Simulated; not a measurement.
## LaOF (P4/nmm): the host for defect calculations

Aim: the runs on the perfect crystal LaOF (P4/nmm) that a defect calculation needs first.

Calculated with an electronic-structure code; plane-wave PAW DFT, r2SCAN; single point of the host's primitive cell on a dense mesh, in the first sound run; inputs show where later runs differ.

## Step 1: Starting point

Symmetry: P4/nmm, No. 129, tetragonal system. Conventional cell: a = 4.077 Å, b = 4.077 Å, c = 5.825 Å, α = 90.00°, β = 90.00°, γ = 90.00°. Nearest to La lie 4 O at 2.39 Å and 4 F at 2.63 Å. Nearest to O lie 4 La at 2.39 Å. Nearest to F lie 4 La at 2.63 Å. Farther neighbours and most contacts between anions are not listed.

## Step 2: Primitive cell on a dense mesh

A dense mesh gives the host's converged energy, against which the supercell's sampling is tested.

dense/input.yaml reads:

```yaml
crystal:
  lattice:
    - [4.0768104125, 0.0, 0.0]
    - [0.0, 4.0768104125, 0.0]
    - [0.0, 0.0, 5.8253767652]
  atoms:
    - { symbol: La, position: [0.5, 0.0, 0.715585815] }
    - { symbol: La, position: [0.0, 0.5, 0.284414185] }
    - { symbol: O, position: [0.0, 0.0, 0.5] }
    - { symbol: O, position: [0.5, 0.5, 0.5] }
    - { symbol: F, position: [0.5, 0.5, 0.0] }
    - { symbol: F, position: [0.0, 0.0, 0.0] }
basis:
  ecutwfc: 500
  xc_grid: 2
hamiltonian:
  xc: r2scan
kpoints:
  mp_grid: { grid: [7, 7, 5] }
scf:
  occupations: { method: fermi_dirac, width: 0.01 }
  max_iter: 80
```

Started as:

```bash
$ dft run input.yaml --threads 4 --pin off --max-ram 7536MiB --backend cpu --events-out ev --progress --plain --runs-dir out
```

Numbers of over 12 decimals in the logs are rounded to 6 here.

Output:

```text
Engine: dft, x86_64-unknown-linux-gnu
Pseudopotentials: kind: paw
Pseudopotential: La, paw, valence charge 11, recommended cutoff 500 eV (meta_gga), La.paw
Pseudopotential: O, paw, valence charge 6, recommended cutoff 500 eV (meta_gga), O.paw
Pseudopotential: F, paw, valence charge 7, recommended cutoff 500 eV (meta_gga), F.paw
Functional definition: r2SCAN
  parameter k0 = 0.174
  parameter k1 = 0.065
  parameter a1 = 4.9479
  exchange = r2scan_x(k0 = k0, k1 = k1, a1 = a1)
  correlation = r2scan_c
Crystal: 6 atoms, lattice volume = 96.820 Å³
Basis set: ecut = 500 eV, 2477 PW (Γ), exchange–correlation on 60×60×90 points (8 copies of the dense FFT grid, shifted against one another)
Bands: 30, of which v1, the nominal top of the filled ones, is band 24 counted from 1 (23 counted from 0)
Symmetry: 16 space group operations
Space group: P4/nmm (ITA 129), of the structure as read, at distance tolerance 4.6e-5 Å
k-points: 30 of 245
Non-local potential: La, projectors of the file, l = 0: 3, l = 1: 2, l = 2: 2, l = 3: 3
Non-local potential: O, projectors of the file, l = 0: 2, l = 1: 2, l = 2: 1
Non-local potential: F, projectors of the file, l = 0: 2, l = 1: 2, l = 2: 1
PAW form: soft (Blöchl's): semilocal exchange-correlation on the pseudo side does not see the compensation charge
PAW frozen core: La, regenerated for the run's functional (the file was generated under x = pbe(κ = 0.804, μ = 0.219515), c = pbe(β = 0.066725))
PAW frozen core: O, regenerated for the run's functional (the file was generated under x = pbe(κ = 0.804, μ = 0.219515), c = pbe(β = 0.066725))
PAW frozen core: F, regenerated for the run's functional (the file was generated under x = pbe(κ = 0.804, μ = 0.219515), c = pbe(β = 0.066725))
PAW one-centre angular grid: La, 974 points (default); XC on 160 Gauss nodes
PAW one-centre angular grid: O, 302 points (default); XC on 160 Gauss nodes
PAW one-centre angular grid: F, 302 points (default); XC on 160 Gauss nodes
Initial density: superposition of atomic densities (neutral atoms: chi_scale 0, normalization atom), corrected by the library's trained network
Initial wavefunctions: pseudopotential atomic-orbital guess
Functional: x = r2scan, c = r2scan; τ floored in thin density (d = 2e-4 eV/Å³)
SCF iter   1: F=—  HF=-15299.849441 eV  |F-HF|=—  |Δ(HF+E_count)|=         —  Δρ=1.27e-2  dr2=1.93e-1  dr2_τ=2.06e-1  ethr=1.77e-3  ⟨swp⟩=7.7  Hψ=4463  notcnv=0
preconditioner: auto → Resta (q_TF=auto, 2.427 Å⁻¹)  ε∞=3.8  [insulator: Δε(μ)=5.405 eV  Ē_g=14.834 eV  σ=0.010 eV  W_gap=1.00  n_scr=20 (ndim 8)  ℏωp=25.0 eV  f_vac=0.077  D(μ)=0.00/eV (n_scr^D=0)  ε∞_Penn≈3.8]
SCF iter   2: F=—  HF=-15299.983853 eV  |F-HF|=—  |Δ(HF+E_count)|=   1.34e-1  Δρ=5.67e-3  dr2=1.59e-2  dr2_τ=5.39e-3  ethr=4.02e-4  ⟨swp⟩=4.7  Hψ=2140  notcnv=0  defer=47
SCF iter   3: F=—  HF=-15299.980735 eV  |F-HF|=—  |Δ(HF+E_count)|=   3.12e-3  Δρ=2.13e-3  dr2=3.38e-3  dr2_τ=3.47e-4  ethr=3.32e-5  ⟨swp⟩=5.0  Hψ=1942  notcnv=0  defer=17
automatic band count: iteration 3 solves 29 bands in place of 30: the levels show a gap, and the empty bands left out lie too high to hold charge; the band table lists the bands solved (type scf.n_extra_bands for more)
SCF iter   4: F=—  HF=-15299.980169 eV  |F-HF|=—  |Δ(HF+E_count)|=   5.66e-4  Δρ=5.78e-4  dr2=2.03e-4  dr2_τ=3.68e-5  ethr=7.05e-6  ⟨swp⟩=5.3  Hψ=2035  notcnv=0  defer=17
SCF iter   5: F=—  HF=-15299.980199 eV  |F-HF|=—  |Δ(HF+E_count)|=   3.02e-5  Δρ=2.88e-4  dr2=4.97e-5  dr2_τ=6.70e-6  ethr=4.23e-7  ⟨swp⟩=2.5  Hψ=1620  notcnv=0  defer=17
SCF iter   6: F=—  HF=-15299.980198 eV  |F-HF|=—  |Δ(HF+E_count)|=   9.06e-7  Δρ=5.79e-5  dr2=2.88e-6  dr2_τ=2.33e-7  ethr=1.04e-7  ⟨swp⟩=2.0  Hψ=1657  notcnv=0  defer=17
SCF iter   7: F=—  HF=-15299.980199 eV  |F-HF|=—  |Δ(HF+E_count)|=   1.01e-6  Δρ=4.11e-5  dr2=1.73e-6  dr2_τ=9.86e-8  ethr=6.00e-9  ⟨swp⟩=2.0  Hψ=1571  notcnv=0  defer=17
SCF iter   8: F=—  HF=-15299.980199 eV  |F-HF|=—  |Δ(HF+E_count)|=   2.73e-7  Δρ=1.46e-5  dr2=2.16e-7  dr2_τ=4.35e-9  ethr=3.61e-9  ⟨swp⟩=2.6  Hψ=1353  notcnv=0  defer=17
SCF iter   9: F=-15299.980199 eV  HF=-15299.980199 eV  |F-HF|=3.76e-9  |Δ(HF+E_count)|=   4.29e-8  Δρ=2.45e-6  dr2=5.25e-9  dr2_τ=1.91e-10  ethr=2.08e-10  ⟨swp⟩=3.0  Hψ=2173  notcnv=0
SCF 1 converged in 9 iterations: F = -15299.980199 eV  dr2 = 5.25e-9
  greatest PAW one-centre occupation: 0.968 electrons in one spin orbital (limit 2), on the La atom at site 1 (counted from 0), in its partial waves of l = 0
SCF converged after 9 iterations
Free energy (F): -15299.980199 eV
Harris-Foulkes:  -15299.980199 eV  (|F-HF|=3.76e-9)
Internal energy: -15299.980199 eV  (E = F + TS)
E sigma→0 (E₀):  -15299.980199 eV
Fermi energy:    10.298586 eV
--- Per-component energies (eV) ---
  E_band       = -128.166738
  E_kinetic    = 1155.921192
  E_local      = -2477.477236  (includes V_loc(G=0)·N_el)
  E_nonlocal   = 429.598815
  E_hartree    = 913.137287
  E_xc         = -573.637360
  E_vxc        = -770.304772  (∫ρ·V_xc dr)
  E_paw        = -11602.107827  (= ΣΔE_a)
  E_vpaw       = -339.523199  (= ΣTr[D̂ρ^β])
  E_aug_tail   = 0.003919  (compensation charges beyond the density's cutoff)
  E_vtau       = 47.336554  (kinetic-family band-sum trace: ∫τ·v_τ [+ j·A + Jᵃ·Aᵃ] dr)
  E_ewald      = -3145.429349
  E_core_change = 0.010360  (= ΣΔE_core)
  E_smearing   = -0.000000  (= −TS)
  E_closure    = 0.000000  (closes the sum)
  Σ components = -15299.980199   (vs F -15299.980199, Δ=0.00e0)
```

Run time: 3.7 s. Hardware: 4 threads of AMD EPYC 7R43, shared host; peak memory 0.52 GiB; 13 s of CPU time.

In the SCF lines HF is the Harris–Foulkes energy and dr2 the Hartree energy of the density residual, in eV; the loop may stop once dr2 is under the threshold and the program's other checks hold. Hψ counts applications of the Hamiltonian.

## Step 3: Self-consistent run

This step: plane-wave PAW DFT, r2SCAN; single point of the defect-free supercell, a test of its k-points.

System of this step: LaOF (P4/nmm). The cell holds 48 atoms: 16 La, 16 O and 16 F. Its edges and angles: a = 8.154 Å, b = 8.154 Å, c = 11.651 Å, α = 90.0°, β = 90.0°, γ = 90.0°.

pristine.sampling/input.yaml reads:

```yaml
crystal:
  lattice:
    - [8.1536208249, 0.0, 0.0]
    - [0.0, 8.1536208249, 0.0]
    - [0.0, 0.0, 11.6507535303]
  atoms:
    - { symbol: La, position: [0.25, 0.0, 0.3577929075] }
    - { symbol: La, position: [0.0, 0.25, 0.1422070925] }
    - { symbol: O, position: [0.0, 0.0, 0.25] }
    - { symbol: O, position: [0.25, 0.25, 0.25] }
    - { symbol: F, position: [0.25, 0.25, 0.0] }
    - { symbol: F, position: [0.0, 0.0, 0.0] }
    - { symbol: La, position: [0.25, 0.0, 0.8577929075] }
    - { symbol: La, position: [0.0, 0.25, 0.6422070925] }
    - { symbol: O, position: [0.0, 0.0, 0.75] }
    - { symbol: O, position: [0.25, 0.25, 0.75] }
    - { symbol: F, position: [0.25, 0.25, 0.5] }
    - { symbol: F, position: [0.0, 0.0, 0.5] }
    - { symbol: La, position: [0.25, 0.5, 0.3577929075] }
    - { symbol: La, position: [0.0, 0.75, 0.1422070925] }
    - { symbol: O, position: [0.0, 0.5, 0.25] }
    - { symbol: O, position: [0.25, 0.75, 0.25] }
    - { symbol: F, position: [0.25, 0.75, 0.0] }
    - { symbol: F, position: [0.0, 0.5, 0.0] }
    - { symbol: La, position: [0.25, 0.5, 0.8577929075] }
    - { symbol: La, position: [0.0, 0.75, 0.6422070925] }
    - { symbol: O, position: [0.0, 0.5, 0.75] }
    - { symbol: O, position: [0.25, 0.75, 0.75] }
    - { symbol: F, position: [0.25, 0.75, 0.5] }
    - { symbol: F, position: [0.0, 0.5, 0.5] }
    - { symbol: La, position: [0.75, 0.0, 0.3577929075] }
    - { symbol: La, position: [0.5, 0.25, 0.1422070925] }
    - { symbol: O, position: [0.5, 0.0, 0.25] }
    - { symbol: O, position: [0.75, 0.25, 0.25] }
    - { symbol: F, position: [0.75, 0.25, 0.0] }
    - { symbol: F, position: [0.5, 0.0, 0.0] }
    - { symbol: La, position: [0.75, 0.0, 0.8577929075] }
    - { symbol: La, position: [0.5, 0.25, 0.6422070925] }
    - { symbol: O, position: [0.5, 0.0, 0.75] }
    - { symbol: O, position: [0.75, 0.25, 0.75] }
    - { symbol: F, position: [0.75, 0.25, 0.5] }
    - { symbol: F, position: [0.5, 0.0, 0.5] }
    - { symbol: La, position: [0.75, 0.5, 0.3577929075] }
    - { symbol: La, position: [0.5, 0.75, 0.1422070925] }
    - { symbol: O, position: [0.5, 0.5, 0.25] }
    - { symbol: O, position: [0.75, 0.75, 0.25] }
    - { symbol: F, position: [0.75, 0.75, 0.0] }
    - { symbol: F, position: [0.5, 0.5, 0.0] }
    - { symbol: La, position: [0.75, 0.5, 0.8577929075] }
    - { symbol: La, position: [0.5, 0.75, 0.6422070925] }
    - { symbol: O, position: [0.5, 0.5, 0.75] }
    - { symbol: O, position: [0.75, 0.75, 0.75] }
    - { symbol: F, position: [0.75, 0.75, 0.5] }
    - { symbol: F, position: [0.5, 0.5, 0.5] }
basis:
  ecutwfc: 500
  xc_grid: 2
hamiltonian:
  xc: r2scan
kpoints:
  mp_grid: { grid: [1, 1, 1] }
scf:
  occupations: { method: fermi_dirac, width: 0.01 }
  max_iter: 80
```

Output:

```text
[...]
Crystal: 48 atoms, lattice volume = 774.560 Å³
Basis set: ecut = 500 eV, 19643 PW (Γ), exchange–correlation on 120×120×180 points (8 copies of the dense FFT grid, shifted against one another)
Bands: 240, of which v1, the nominal top of the filled ones, is band 192 counted from 1 (191 counted from 0)
Symmetry: 128 space group operations
[...]
k-points: 1
[...]
SCF iter   1: F=—  HF=-122397.541561 eV  |F-HF|=—  |Δ(HF+E_count)|=         —  Δρ=1.38e-2  dr2=1.85e0  dr2_τ=1.75e0  ethr=1.77e-3  ⟨swp⟩=7.0  Hψ=996  notcnv=0  defer=10
[...]
SCF iter   9: F=-122398.545390 eV  HF=-122398.545390 eV  |F-HF|=1.62e-8  |Δ(HF+E_count)|=   1.65e-7  Δρ=1.87e-6  dr2=2.14e-8  dr2_τ=8.03e-10  ethr=2.02e-10  ⟨swp⟩=3.0  Hψ=450  notcnv=0
SCF 1 converged in 9 iterations: F = -122398.545390 eV  dr2 = 2.14e-8
[...]
SCF converged after 9 iterations
Free energy (F): -122398.545390 eV
[...]
Internal energy: -122398.545390 eV  (E = F + TS)
E sigma→0 (E₀):  -122398.545390 eV
Fermi energy:    10.225829 eV
[...]
```

Wall time 7.7 s (4 threads); peak memory 1.3 GiB.

Numbers from this step:

* energy over dense mesh: 0.02700 eV/atom

## Step 4: Defect free supercell relaxed from its symmetric sites

This cell, the one that will hold the defects, is built from the relaxed host. Its coarser k-points can move the atoms a little, so it is relaxed from the symmetric sites, as the reference for the test of stability.

This step: plane-wave PAW DFT, r2SCAN; relaxation of the defect-free supercell from its symmetric sites.

pristine.symmetric/input.yaml, as its differences from pristine.sampling/input.yaml of step 3:

```diff
@@ -64 +64,12 @@
   max_iter: 80
+output:
+  forces: true
+relax:
+  f_tol: 0.01
+  max_steps: 60
+  escape_saddle: false
+checkpoint:
+  write: "../pristine.symmetric.run"
+  compress: false
+  write_wavefunctions: false
+  write_every: 100000
```

Output:

```text
[... repeated set-up lines and file paths are left out, and long positions are rounded to six places ...]
[...]
Crystal: 48 atoms, lattice volume = 774.560 Å³
Basis set: ecut = 500 eV, 19643 PW (Γ), exchange–correlation on 120×120×180 points (8 copies of the dense FFT grid, shifted against one another)
Bands: 240, of which v1, the nominal top of the filled ones, is band 192 counted from 1 (191 counted from 0)
Symmetry: 128 space group operations
[...]
k-points: 1
[...]
SCF iter   1: F=—  HF=-122397.541561 eV  |F-HF|=—  |Δ(HF+E_count)|=         —  Δρ=1.38e-2  dr2=1.85e0  dr2_τ=1.75e0  ethr=1.77e-3  ⟨swp⟩=7.0  Hψ=996  notcnv=0  defer=10
[...]
SCF iter   8: F=-122398.545389 eV  HF=-122398.545390 eV  |F-HF|=6.76e-7  |Δ(HF+E_count)|=   1.28e-6  Δρ=1.10e-5  dr2=8.61e-7  dr2_τ=2.47e-8  ethr=6.51e-10  ⟨swp⟩=3.0  Hψ=712  notcnv=0
SCF 1 converged in 8 iterations: F = -122398.545389 eV  dr2 = 8.61e-7
[...]
relax step   1: F+E_penalty+E_count = -122398.54538914 eV  Δ(F+E_penalty+E_count) = +0.000e0 eV  max|allowed force component| = 4.474e-2 eV/Å  Δτ_max = 0.0000 Å  (8 SCF iters, dr2 threshold 2.50e-6 eV, accepted)
[... the SCF cycles and remarks between the steps are left out from here to the last step ...]
relax step   2: F+E_penalty+E_count = -122398.54211223 eV  Δ(F+E_penalty+E_count) = +3.277e-3 eV  max|allowed force component| = 1.100e-1 eV/Å  Δτ_max = 0.0063 Å  (6 SCF iters, dr2 threshold 1.25e-7 eV, rejected (line search))
SCF iter   1: F=—  HF=-122398.543341 eV  |F-HF|=—  |Δ(HF+E_count)|=         —  Δρ=4.70e-4  dr2=1.50e-3  dr2_τ=1.42e-3  ethr=3.90e-6  ⟨swp⟩=4.0  Hψ=430  notcnv=0  defer=26
[...]
SCF iter   6: F=-122398.546035 eV  HF=-122398.546035 eV  |F-HF|=2.28e-8  |Δ(HF+E_count)|=   3.58e-8  Δρ=2.97e-6  dr2=3.94e-8  dr2_τ=4.12e-9  ethr=2.60e-11  ⟨swp⟩=4.0  Hψ=802  notcnv=0
SCF 3 converged in 6 iterations: F = -122398.546035 eV  dr2 = 3.94e-8
relax step   3: F+E_penalty+E_count = -122398.54603488 eV  Δ(F+E_penalty+E_count) = -6.457e-4 eV  max|allowed force component| = 1.997e-6 eV/Å  Δτ_max = 0.0018 Å  (6 SCF iters, accepted)
iter 1 solved again at ethr=1.02e-11 eV; its pass at ethr=3.10e-3 eV (dr2=3.94e-8 eV) is discarded
[...]
SCF iter   2: F=-122398.546035 eV  HF=-122398.546035 eV  |F-HF|=2.53e-9  |Δ(HF+E_count)|=   5.49e-9  Δρ=6.30e-7  dr2=2.53e-9  dr2_τ=7.42e-10  ethr=1.02e-11  ⟨swp⟩=4.0  Hψ=732  notcnv=0
SCF 4 converged in 2 iterations: F = -122398.546035 eV  dr2 = 2.53e-9
SCF converged after 2 iterations
Free energy (F): -122398.546035 eV
[...]
Internal energy: -122398.546035 eV  (E = F + TS)
E sigma→0 (E₀):  -122398.546035 eV
Fermi energy:    10.232453 eV
[...]
--- Relaxed structure (3 steps of the walk, 2 accepted, 0 SCFs on fresh bases) ---
  F+E_penalty+E_count = -122398.54603488 eV   max|allowed force component| = 1.997e-6 eV/Å
  atoms:
    - { symbol: La, position: [0.25, 0, 0.357948] }
    - { symbol: La, position: [0, 0.25, 0.142052] }
    - { symbol: O, position: [0, 0, 0.25] }
    - { symbol: O, position: [0.25, 0.25, 0.25] }
    - { symbol: F, position: [0.25, 0.25, 0] }
    - { symbol: F, position: [0, 0, 0] }
    - { symbol: La, position: [0.25, 0, 0.857948] }
    - { symbol: La, position: [0, 0.25, 0.642052] }
    - { symbol: O, position: [0, 0, 0.750000] }
    - { symbol: O, position: [0.25, 0.25, 0.750000] }
    - { symbol: F, position: [0.25, 0.25, 0.5] }
    - { symbol: F, position: [0, 0, 0.5] }
    - { symbol: La, position: [0.25, 0.5, 0.357948] }
    - { symbol: La, position: [0, 0.750000, 0.142052] }
    - { symbol: O, position: [0, 0.5, 0.25] }
    - { symbol: O, position: [0.25, 0.750000, 0.25] }
    - { symbol: F, position: [0.25, 0.750000, 0] }
    - { symbol: F, position: [0, 0.5, 0] }
    - { symbol: La, position: [0.25, 0.5, 0.857948] }
    - { symbol: La, position: [0, 0.750000, 0.642052] }
    - { symbol: O, position: [0, 0.5, 0.750000] }
    - { symbol: O, position: [0.25, 0.750000, 0.750000] }
    - { symbol: F, position: [0.25, 0.750000, 0.5] }
    - { symbol: F, position: [0, 0.5, 0.5] }
    - { symbol: La, position: [0.750000, 0, 0.357948] }
    - { symbol: La, position: [0.5, 0.25, 0.142052] }
    - { symbol: O, position: [0.5, 0, 0.25] }
    - { symbol: O, position: [0.750000, 0.25, 0.25] }
    - { symbol: F, position: [0.750000, 0.25, 0] }
    - { symbol: F, position: [0.5, 0, 0] }
    - { symbol: La, position: [0.750000, 0, 0.857948] }
    - { symbol: La, position: [0.5, 0.25, 0.642052] }
    - { symbol: O, position: [0.5, 0, 0.750000] }
    - { symbol: O, position: [0.750000, 0.25, 0.750000] }
    - { symbol: F, position: [0.750000, 0.25, 0.5] }
    - { symbol: F, position: [0.5, 0, 0.5] }
    - { symbol: La, position: [0.750000, 0.5, 0.357948] }
    - { symbol: La, position: [0.5, 0.750000, 0.142052] }
    - { symbol: O, position: [0.5, 0.5, 0.25] }
    - { symbol: O, position: [0.750000, 0.750000, 0.25] }
    - { symbol: F, position: [0.750000, 0.750000, 0] }
    - { symbol: F, position: [0.5, 0.5, 0] }
    - { symbol: La, position: [0.750000, 0.5, 0.857948] }
    - { symbol: La, position: [0.5, 0.750000, 0.642052] }
    - { symbol: O, position: [0.5, 0.5, 0.750000] }
    - { symbol: O, position: [0.750000, 0.750000, 0.750000] }
    - { symbol: F, position: [0.750000, 0.750000, 0.5] }
    - { symbol: F, position: [0.5, 0.5, 0.5] }
```

Run time: 32 s. Hardware: 4 threads; peak memory 1.3 GiB.

Hardly anything moved in the relaxation; the energy changed by under 0.2 meV an atom.

[end of part 1 of 2]

[Logs are printed without paths, hosts, clocks, repeated set-up lines and the standing remarks that a program may print on its own settings, such as how far it seeks lower states.]

[Hosts, paths, dates, database ids (printed as entryN), source tags and the programs' standing remarks are cut or masked in the printed files.]

[Runs of the host that timed out are not shown.]

[For some hosts the program warned that the k-mesh of the response run may be too coarse for force constants and the static dielectric constant; such warnings are not always shown.]
